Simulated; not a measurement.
# O_i (8-fold void) in Na2WO4 (Fd-3m), charge −2

Wanted: the geometry of O_i (8-fold void) at charge −2 in Na2WO4 (Fd-3m), and the states that it brings. We take a cell of 56 host atoms with 1 O put in.

Program: an electronic-structure code. Level of theory: plane-wave PAW DFT, PBEsol and r2SCAN; relaxation and single points of a defect supercell at fixed charge in a uniform background. Results are calculated unless marked as measured.

**1. The structure**

The cell holds 57 atoms: 16 Na, 8 W and 33 O. Its edges and angles: a = 9.109 Å, b = 9.109 Å, c = 9.109 Å, α = 90.0°, β = 90.0°, γ = 90.0°. It derives from Na2WO4 (space group Fd-3m). Nearest the centre at fractional (0.250, 0.250, 0.250): O57 at 0.00 Å, Na1 at 1.97 Å, Na13 at 1.97 Å, Na5 at 1.97 Å, Na9 at 1.97 Å, O41 at 2.16 Å, O45 at 2.16 Å, O49 at 2.16 Å. The cell carries charge −2.

Screening for the image-charge correction: ε∞ = 2.87, ε0 = 6.09, from a response run on this crystal (DFPT, PBEsol) at that run's own cell.

The cell's shortest repeat is 9.1 Å.

**2. Relaxing the atoms, PBEsol**

Each atom starts 0.05 Å or so off its site in a random direction: a symmetric start keeps its symmetry, and would miss off-centre moves and Jahn–Teller distortions. Forces are taken at one point at (¼, ¼, ¼). The cell holds 2 electrons more than the neutral one, with a uniform background that keeps it neutral on the whole.

The input, qm2.relax/input.yaml:

```yaml
crystal:
  lattice:
    - [9.1091061, 0.0, 0.0]
    - [0.0, 9.1091061, 0.0]
    - [0.0, 0.0, 9.1091061]
  atoms:
    - { symbol: Na, position: [0.125, 0.375, 0.375] }
    - { symbol: Na, position: [0.125, 0.875, 0.875] }
    - { symbol: Na, position: [0.625, 0.375, 0.875] }
    - { symbol: Na, position: [0.625, 0.875, 0.375] }
    - { symbol: Na, position: [0.375, 0.125, 0.375] }
    - { symbol: Na, position: [0.375, 0.625, 0.875] }
    - { symbol: Na, position: [0.875, 0.125, 0.875] }
    - { symbol: Na, position: [0.875, 0.625, 0.375] }
    - { symbol: Na, position: [0.375, 0.375, 0.125] }
    - { symbol: Na, position: [0.375, 0.875, 0.625] }
    - { symbol: Na, position: [0.875, 0.375, 0.625] }
    - { symbol: Na, position: [0.875, 0.875, 0.125] }
    - { symbol: Na, position: [0.125, 0.125, 0.125] }
    - { symbol: Na, position: [0.125, 0.625, 0.625] }
    - { symbol: Na, position: [0.625, 0.125, 0.625] }
    - { symbol: Na, position: [0.625, 0.625, 0.125] }
    - { symbol: W, position: [0.25, 0.25, 0.75] }
    - { symbol: W, position: [0.25, 0.75, 0.25] }
    - { symbol: W, position: [0.75, 0.25, 0.25] }
    - { symbol: W, position: [0.75, 0.75, 0.75] }
    - { symbol: W, position: [0.0, 0.0, 0.5] }
    - { symbol: W, position: [0.0, 0.5, 0.0] }
    - { symbol: W, position: [0.5, 0.0, 0.0] }
    - { symbol: W, position: [0.5, 0.5, 0.5] }
    - { symbol: O, position: [0.36328797, 0.13671203, 0.63671203] }
    - { symbol: O, position: [0.36328797, 0.63671203, 0.13671203] }
    - { symbol: O, position: [0.86328797, 0.13671203, 0.13671203] }
    - { symbol: O, position: [0.86328797, 0.63671203, 0.63671203] }
    - { symbol: O, position: [0.13671203, 0.36328797, 0.63671203] }
    - { symbol: O, position: [0.13671203, 0.86328797, 0.13671203] }
    - { symbol: O, position: [0.63671203, 0.36328797, 0.13671203] }
    - { symbol: O, position: [0.63671203, 0.86328797, 0.63671203] }
    - { symbol: O, position: [0.13671203, 0.13671203, 0.86328797] }
    - { symbol: O, position: [0.13671203, 0.63671203, 0.36328797] }
    - { symbol: O, position: [0.63671203, 0.13671203, 0.36328797] }
    - { symbol: O, position: [0.63671203, 0.63671203, 0.86328797] }
    - { symbol: O, position: [0.36328797, 0.36328797, 0.86328797] }
    - { symbol: O, position: [0.36328797, 0.86328797, 0.36328797] }
    - { symbol: O, position: [0.86328797, 0.36328797, 0.36328797] }
    - { symbol: O, position: [0.86328797, 0.86328797, 0.86328797] }
    - { symbol: O, position: [0.38671203, 0.11328797, 0.11328797] }
    - { symbol: O, position: [0.38671203, 0.61328797, 0.61328797] }
    - { symbol: O, position: [0.88671203, 0.11328797, 0.61328797] }
    - { symbol: O, position: [0.88671203, 0.61328797, 0.11328797] }
    - { symbol: O, position: [0.11328797, 0.38671203, 0.11328797] }
    - { symbol: O, position: [0.11328797, 0.88671203, 0.61328797] }
    - { symbol: O, position: [0.61328797, 0.38671203, 0.61328797] }
    - { symbol: O, position: [0.61328797, 0.88671203, 0.11328797] }
    - { symbol: O, position: [0.11328797, 0.11328797, 0.38671203] }
    - { symbol: O, position: [0.11328797, 0.61328797, 0.88671203] }
    - { symbol: O, position: [0.61328797, 0.11328797, 0.88671203] }
    - { symbol: O, position: [0.61328797, 0.61328797, 0.38671203] }
    - { symbol: O, position: [0.38671203, 0.38671203, 0.38671203] }
    - { symbol: O, position: [0.38671203, 0.88671203, 0.88671203] }
    - { symbol: O, position: [0.88671203, 0.38671203, 0.88671203] }
    - { symbol: O, position: [0.88671203, 0.88671203, 0.38671203] }
  supercell: [1, 1, 1]
  defects: [{ interstitial: { symbol: O, position: [0.25, 0.25, 0.25] } }]
total_charge: -2
basis:
  ecutwfc: 420
  xc_grid: 2
hamiltonian:
  xc: pbesol
kpoints:
  mp_grid: { grid: [1, 1, 1], shift: [0.25, 0.25, 0.25] }
scf:
  occupations: { method: fixed }
  max_iter: 60
output:
  forces: true
  charged_corrections: { epsilon: 2.87, static_epsilon: 6.09 }
relax:
  f_tol: 0.02
  max_steps: 80
  random_displacement: { amplitude: 0.05, seed: 9807 }
checkpoint:
  write: "../qm2.relax.run"
  compress: false
  write_wavefunctions: true
  write_every: 100000
```

The run is started by

```bash
> dft run input.yaml --threads 4 --pin off --max-ram 7536MiB --backend cpu --events-out ev --progress --plain --runs-dir out
```

Numbers of over 12 decimals in the logs are rounded to 6 here.

The program printed:

```text
[... repeated set-up lines and file paths are left out, and long positions are rounded to six places ...]
Engine: dft, aarch64-unknown-linux-gnu
Pseudopotentials: kind: paw
Pseudopotential: Na, paw, valence charge 9, recommended cutoff 420 eV (normal), Na.paw
Pseudopotential: W, paw, valence charge 14, recommended cutoff 420 eV (normal), W.paw
Pseudopotential: O, paw, valence charge 6, recommended cutoff 420 eV (normal), O.paw
Functional definition: PBEsol
  exchange = pbesol_x
  correlation = pbesol_c
Crystal: 57 atoms, lattice volume = 755.835 Å³
Basis set: ecut = 420 eV, 14771 PW (Γ), exchange–correlation on 128×128×128 points (8 copies of the dense FFT grid, shifted against one another)
Bands: 285, of which v1, the nominal top of the filled ones, is band 228 counted from 1 (227 counted from 0)
Symmetry: 1 space group operations
k-points: 1
Non-local potential: Na, projectors of the file, l = 0: 3, l = 1: 2, l = 2: 1
Non-local potential: W, projectors of the file, l = 0: 3, l = 1: 2, l = 2: 2, l = 3: 1
Non-local potential: O, projectors of the file, l = 0: 2, l = 1: 2, l = 2: 1
PAW form: soft (Blöchl's): semilocal exchange-correlation on the pseudo side does not see the compensation charge
PAW frozen core: Na, regenerated for the run's functional, and the local potential with it (the file was generated under x = pbe(κ = 0.804, μ = 0.219515), c = pbe(β = 0.066725))
PAW frozen core: W, regenerated for the run's functional, and the local potential with it (the file was generated under x = pbe(κ = 0.804, μ = 0.219515), c = pbe(β = 0.066725))
PAW frozen core: O, regenerated for the run's functional, and the local potential with it (the file was generated under x = pbe(κ = 0.804, μ = 0.219515), c = pbe(β = 0.066725))
PAW one-centre angular grid: Na, 110 points (default); XC on 64 Gauss nodes
PAW one-centre angular grid: W, 590 points (default); XC on 64 Gauss nodes
PAW one-centre angular grid: O, 110 points (default); XC on 64 Gauss nodes
Initial density: superposition of atomic densities (neutral atoms scaled as one to the charged cell's electrons: chi_scale 0, normalization atom), corrected by the library's trained network
Initial wavefunctions: pseudopotential atomic-orbital guess
Functional: x = pbesol(κ = 0.804, μ = 0.123457), c = pbesol(β = 0.046)
SCF iter   1: F=—  HF=-124191.595924 eV  |F-HF|=—  |Δ(HF+E_count)|=         —  Δρ=3.12e-2  dr2=1.03e1  ethr=1.77e-3  ⟨swp⟩=5.0  Hψ=820  notcnv=0  defer=55
preconditioner: auto → Resta (q_TF=auto, 2.508 Å⁻¹)  ε∞=3.6  [insulator: Δε(μ)=2.738 eV  Ē_g=16.014 eV  n_scr=202 (ndim 8)  ℏωp=25.6 eV  f_vac=0.050  ε∞_Penn≈3.6]
SCF iter   2: F=—  HF=-124190.647533 eV  |F-HF|=—  |Δ(HF+E_count)|=   9.48e-1  Δρ=9.09e-2  dr2=1.48e2  ethr=1.77e-3  ⟨swp⟩=3.0  Hψ=416  notcnv=0  defer=52  recentre
SCF iter   3: F=—  HF=-124190.803100 eV  |F-HF|=—  |Δ(HF+E_count)|=   1.56e-1  Δρ=2.35e-2  dr2=7.59e0  ethr=1.77e-3  ⟨swp⟩=2.0  Hψ=421  notcnv=0  defer=47
SCF iter   4: F=—  HF=-124190.032074 eV  |F-HF|=—  |Δ(HF+E_count)|=   7.71e-1  Δρ=1.51e-2  dr2=4.13e0  ethr=1.66e-3  ⟨swp⟩=2.0  Hψ=307  notcnv=0  defer=40
SCF iter   5: F=—  HF=-124189.390867 eV  |F-HF|=—  |Δ(HF+E_count)|=   6.41e-1  Δρ=5.65e-3  dr2=7.88e-1  ethr=9.06e-4  ⟨swp⟩=2.0  Hψ=404  notcnv=0  defer=50
SCF iter   6: F=—  HF=-124189.313724 eV  |F-HF|=—  |Δ(HF+E_count)|=   7.71e-2  Δρ=7.66e-3  dr2=8.66e-1  ethr=1.73e-4  ⟨swp⟩=3.0  Hψ=408  notcnv=0  defer=55
SCF iter   7: F=—  HF=-124189.221616 eV  |F-HF|=—  |Δ(HF+E_count)|=   9.21e-2  Δρ=3.13e-3  dr2=2.04e-1  ethr=1.73e-4  ⟨swp⟩=2.0  Hψ=341  notcnv=0  defer=51
SCF iter   8: F=—  HF=-124189.206958 eV  |F-HF|=—  |Δ(HF+E_count)|=   1.47e-2  Δρ=2.29e-3  dr2=1.03e-1  ethr=4.47e-5  ⟨swp⟩=2.0  Hψ=306  notcnv=0  defer=52
SCF iter   9: F=—  HF=-124189.198925 eV  |F-HF|=—  |Δ(HF+E_count)|=   8.03e-3  Δρ=2.00e-3  dr2=8.36e-2  ethr=2.26e-5  ⟨swp⟩=2.0  Hψ=245  notcnv=0  defer=48
SCF iter  10: F=—  HF=-124189.190586 eV  |F-HF|=—  |Δ(HF+E_count)|=   8.34e-3  Δρ=1.95e-3  dr2=5.73e-2  ethr=1.83e-5  ⟨swp⟩=3.0  Hψ=346  notcnv=0  defer=55
SCF iter  11: F=—  HF=-124189.186317 eV  |F-HF|=—  |Δ(HF+E_count)|=   4.27e-3  Δρ=4.09e-4  dr2=1.90e-3  ethr=1.26e-5  ⟨swp⟩=2.0  Hψ=308  notcnv=0  defer=55
SCF iter  12: F=—  HF=-124189.192688 eV  |F-HF|=—  |Δ(HF+E_count)|=   6.37e-3  Δρ=2.14e-4  dr2=7.28e-4  ethr=4.17e-7  ⟨swp⟩=2.0  Hψ=362  notcnv=0  defer=52
SCF iter  13: F=—  HF=-124189.192622 eV  |F-HF|=—  |Δ(HF+E_count)|=   6.59e-5  Δρ=8.99e-5  dr2=1.09e-4  ethr=1.60e-7  ⟨swp⟩=2.0  Hψ=241  notcnv=0  defer=52
SCF iter  14: F=-124189.192602 eV  HF=-124189.192607 eV  |F-HF|=5.01e-6  |Δ(HF+E_count)|=   1.52e-5  Δρ=3.21e-5  dr2=8.83e-6  ethr=2.19e-9  ⟨swp⟩=3.0  Hψ=935  notcnv=0
SCF 1 converged in 14 iterations: F = -124189.192602 eV  dr2 = 8.83e-6
  greatest PAW one-centre occupation: 1.000 electrons in one spin orbital (limit 2), on the W atom at site 19 (counted from 0), in its partial waves of l = 0
relax step   1: F+E_penalty+E_count = -124189.19260185 eV  Δ(F+E_penalty+E_count) = +0.000e0 eV  max|allowed force component| = 4.772e0 eV/Å  Δτ_max = 0.0000 Å  (14 SCF iters, dr2 threshold 1.00e-5 eV, accepted)
[... the SCF cycles and remarks between the steps are left out from here to the last step ...]
relax step   2: F+E_penalty+E_count = -124192.39265129 eV  Δ(F+E_penalty+E_count) = -3.200e0 eV  max|allowed force component| = 1.330e0 eV/Å  Δτ_max = 0.1965 Å  (8 SCF iters, dr2 threshold 1.00e-4 eV, accepted)
relax step   3: F+E_penalty+E_count = -124193.09133364 eV  Δ(F+E_penalty+E_count) = -6.987e-1 eV  max|allowed force component| = 2.418e-1 eV/Å  Δτ_max = 0.1260 Å  (8 SCF iters, dr2 threshold 1.00e-4 eV, accepted)
relax step   4: F+E_penalty+E_count = -124193.18218578 eV  Δ(F+E_penalty+E_count) = -9.085e-2 eV  max|allowed force component| = 1.149e-1 eV/Å  Δτ_max = 0.0825 Å  (8 SCF iters, dr2 threshold 3.65e-6 eV, accepted)
relax step   5: F+E_penalty+E_count = -124193.18469294 eV  Δ(F+E_penalty+E_count) = -2.507e-3 eV  max|allowed force component| = 2.416e-2 eV/Å  Δτ_max = 0.0076 Å  (7 SCF iters, dr2 threshold 8.26e-7 eV, accepted)
SCF iter   1: F=—  HF=-124193.183255 eV  |F-HF|=—  |Δ(HF+E_count)|=         —  Δρ=2.76e-4  dr2=4.37e-4  ethr=7.34e-7  ⟨swp⟩=4.0  Hψ=520  notcnv=0  defer=54
SCF iter   2: F=—  HF=-124193.183160 eV  |F-HF|=—  |Δ(HF+E_count)|=   9.54e-5  Δρ=1.65e-4  dr2=1.36e-4  ethr=9.59e-8  ⟨swp⟩=3.0  Hψ=484  notcnv=0  defer=49
SCF iter   3: F=—  HF=-124193.183138 eV  |F-HF|=—  |Δ(HF+E_count)|=   2.16e-5  Δρ=1.11e-4  dr2=1.14e-4  ethr=2.98e-8  ⟨swp⟩=2.0  Hψ=350  notcnv=0  defer=49
SCF iter   4: F=—  HF=-124193.183133 eV  |F-HF|=—  |Δ(HF+E_count)|=   4.94e-6  Δρ=6.77e-5  dr2=4.98e-5  ethr=2.51e-8  ⟨swp⟩=2.0  Hψ=336  notcnv=0  defer=49
SCF iter   5: F=—  HF=-124193.184951 eV  |F-HF|=—  |Δ(HF+E_count)|=   1.82e-3  Δρ=2.01e-5  dr2=1.79e-6  ethr=1.09e-8  ⟨swp⟩=2.0  Hψ=456  notcnv=0  defer=49
SCF iter   6: F=—  HF=-124193.184952 eV  |F-HF|=—  |Δ(HF+E_count)|=   1.14e-6  Δρ=8.90e-6  dr2=3.96e-7  ethr=3.91e-10  ⟨swp⟩=2.0  Hψ=441  notcnv=0  defer=49
SCF iter   7: F=—  HF=-124193.184953 eV  |F-HF|=—  |Δ(HF+E_count)|=   4.60e-7  Δρ=7.11e-6  dr2=4.03e-7  ethr=2.19e-11  ⟨swp⟩=5.0  Hψ=892  notcnv=0
SCF iter   8: F=-124193.184953 eV  HF=-124193.184953 eV  |F-HF|=6.69e-10  |Δ(HF+E_count)|=   7.23e-8  Δρ=1.31e-6  dr2=1.13e-8  ethr=2.19e-11  ⟨swp⟩=3.0  Hψ=932  notcnv=0
SCF 6 converged in 8 iterations: F = -124193.184953 eV  dr2 = 1.13e-8
relax step   6: F+E_penalty+E_count = -124193.18495271 eV  Δ(F+E_penalty+E_count) = -2.598e-4 eV  max|allowed force component| = 1.311e-2 eV/Å  Δτ_max = 0.0028 Å  (8 SCF iters, accepted)
NSCF: frozen V_eff on 1 k-points
the band table was solved once a step of the walk had ended and its energy, with any forces and stress, was formed, with the checks that follow a solve (1125 applications of the Hamiltonian). They found nothing against the state; [...]
SCF converged after 8 iterations
Free energy (F): -124193.184953 eV
Harris-Foulkes:  -124193.184953 eV  (|F-HF|=6.69e-10)
Internal energy: -124193.184953 eV  (E = F + TS)
E sigma→0 (E₀):  -124193.184953 eV
Fermi energy:    8.401947 eV
--- Per-component energies (eV) ---
  E_band       = -5739.719671
  E_kinetic    = 11308.787554
  E_local      = -40500.578422  (includes V_loc(G=0)·N_el)
  E_nonlocal   = 3479.785191
  E_hartree    = 14285.523642
  E_xc         = -5144.314974
  E_vxc        = -5791.076336  (∫ρ·V_xc dr)
  E_paw        = -76566.672565  (= ΣΔE_a)
  E_vpaw       = -2807.765259  (= ΣTr[D̂ρ^β])
  E_aug_tail   = 0.080960  (compensation charges beyond the density's cutoff)
  E_ewald      = -31059.610278
  E_core_change = 3.813939  (= ΣΔE_core)
  E_smearing   = -0.000000  (= −TS)
  E_closure    = 0.000000  (closes the sum)
  E_deformation_potential = -28.737320  (in the stress; not in F)
  Σ components = -124193.184953   (vs F -124193.184953, Δ=0.00e0)
--- Forces (eV/Å), atoms counted from 1 ---
  atom   1  Na    -0.00099082    -0.00213519    -0.00119992
  atom   2  Na     0.00057222     0.00109265     0.00345767
  [... 2 atoms left out ...]
  atom   5  Na    -0.00125343    -0.00037762     0.00028478
  [... 3 atoms left out ...]
  atom   9  Na    -0.00419305     0.00165960    -0.00271266
  [... 3 atoms left out ...]
  atom  13  Na    -0.00394165     0.00127645     0.00220695
  [... 11 atoms left out ...]
  atom  25  O     -0.00152326     0.00089762     0.00139950
  [... 15 atoms left out ...]
  atom  41  O      0.00137722    -0.00168730    -0.00206002
  [... 3 atoms left out ...]
  atom  45  O     -0.00138891    -0.00201983     0.00147513
  [... 3 atoms left out ...]
  atom  49  O      0.00405179     0.00384395    -0.00446396
  [... 3 atoms left out ...]
  atom  53  O     -0.00151046     0.00230974     0.00181385
  [... 3 atoms left out ...]
  atom  57  O      0.01311130    -0.00042772    -0.00064354
  max |Σ_I F_I| component: 1.61e-4 eV/Å
--- Charged-cell corrections in eV (Makov–Payne, q = -2.000 e, ε = 6.090) ---
  F (periodic)     = -124193.184953  (uncorrected; the corrections below are reported, never added to it)
  E_corr1          = +1.472969  (monopole, q²α_M/2εL)
  F Makov-Payne    = -124191.711984  (F + E_corr1; no measured alignment; for a localised charge, not one spread in a band: unchecked)
  no potential alignment in this run, which stands beside a crystal: run the host's input off dft write-host-input, and read the two finished runs by dft place-levels (neither reads a slab, a wire or a sheet, whose cell leaves a vacuum)
--- Band table (eV) ---
  k-point 0: bands = ["-68.7303", "-68.7301", "-68.7301", "-68.6247", [... 277 left out ...] "14.6226", "14.7308", "14.8467", "14.8488"]
--- Relaxed structure (6 steps of the walk, 6 accepted, 0 SCFs on fresh bases) ---
  F+E_penalty+E_count = -124193.18495271 eV   max|allowed force component| = 1.311e-2 eV/Å
  atoms:
    - { symbol: Na, position: [0.121516, 0.379472, 0.378441] }
    - { symbol: Na, position: [0.130985, 0.877988, 0.876774] }
    [... 2 atoms left out ...]
    - { symbol: Na, position: [0.378031, 0.123015, 0.377787] }
    [... 3 atoms left out ...]
    - { symbol: Na, position: [0.378208, 0.378602, 0.122270] }
    [... 3 atoms left out ...]
    - { symbol: Na, position: [0.123030, 0.123313, 0.122272] }
    [... 11 atoms left out ...]
    - { symbol: O, position: [0.363861, 0.136641, 0.638682] }
    [... 15 atoms left out ...]
    - { symbol: O, position: [0.408578, 0.091366, 0.090671] }
    [... 3 atoms left out ...]
    - { symbol: O, position: [0.091334, 0.410136, 0.089681] }
    [... 3 atoms left out ...]
    - { symbol: O, position: [0.090401, 0.091090, 0.408896] }
    [... 3 atoms left out ...]
    - { symbol: O, position: [0.410426, 0.409642, 0.408869] }
    [... 3 atoms left out ...]
    - { symbol: O, position: [0.249823, 0.251896, 0.251055] }
```

Run time: 62 s. Hardware: 4 threads of Arm Neoverse V2, shared host; peak memory 1.5 GiB; 3.8 min of CPU time.

Step by step:

| step | energy less that of the first step (eV) | largest force component (eV/Å) |
| --- | --- | --- |
| 1 | 0.0000 | 4.7719 |
| 2 | -3.2000 | 1.3302 |
| 3 | -3.8987 | 0.2418 |
| 4 | -3.9896 | 0.1149 |
| 5 | -3.9921 | 0.0242 |
| 6 | -3.9924 | 0.0131 |

The atoms that moved most (Å, from the sites as typed, ahead of the random displacement, the mean shift of all atoms taken out):

| atom | dx | dy | dz | length |
| --- | --- | --- | --- | --- |
| O53 | 0.217 | 0.202 | 0.203 | 0.359 |
| O49 | -0.208 | -0.209 | 0.204 | 0.358 |
| O45 | -0.199 | 0.206 | -0.213 | 0.358 |
| O41 | 0.200 | -0.207 | -0.204 | 0.353 |
| W24 | 0.179 | 0.175 | 0.175 | 0.305 |
| W21 | -0.175 | -0.176 | 0.174 | 0.303 |
| W22 | -0.173 | 0.174 | -0.177 | 0.302 |
| W23 | 0.171 | -0.173 | -0.173 | 0.298 |

The largest force component ends at 0.0131 eV/Å, within the tolerance of 0.02 eV/Å. The energy fell by 3.99 eV, counted from the randomly displaced start.

Neighbours of O57 at the end:

| atom | distance (Å) |
| --- | --- |
| Na1 | 2.016 |
| Na5 | 2.019 |
| Na9 | 2.019 |
| Na13 | 2.020 |
| O53 | 2.504 |
| O49 | 2.514 |
| O45 | 2.515 |
| O41 | 2.523 |

(Part 1 of 2 ends here.)

[Logs are printed without paths, hosts, clocks, repeated set-up lines and the standing remarks that a program may print on its own settings, such as how far it seeks lower states.]

[Hosts, paths, dates, database ids (printed as entryN), source tags and the programs' standing remarks are cut or masked in the printed files.]

[A defect's name tells the site on which it was built; relaxed atoms can leave that site.]

[For some hosts the program warned that the k-mesh of the response run may be too coarse for force constants and the static dielectric constant; such warnings are not shown here.]
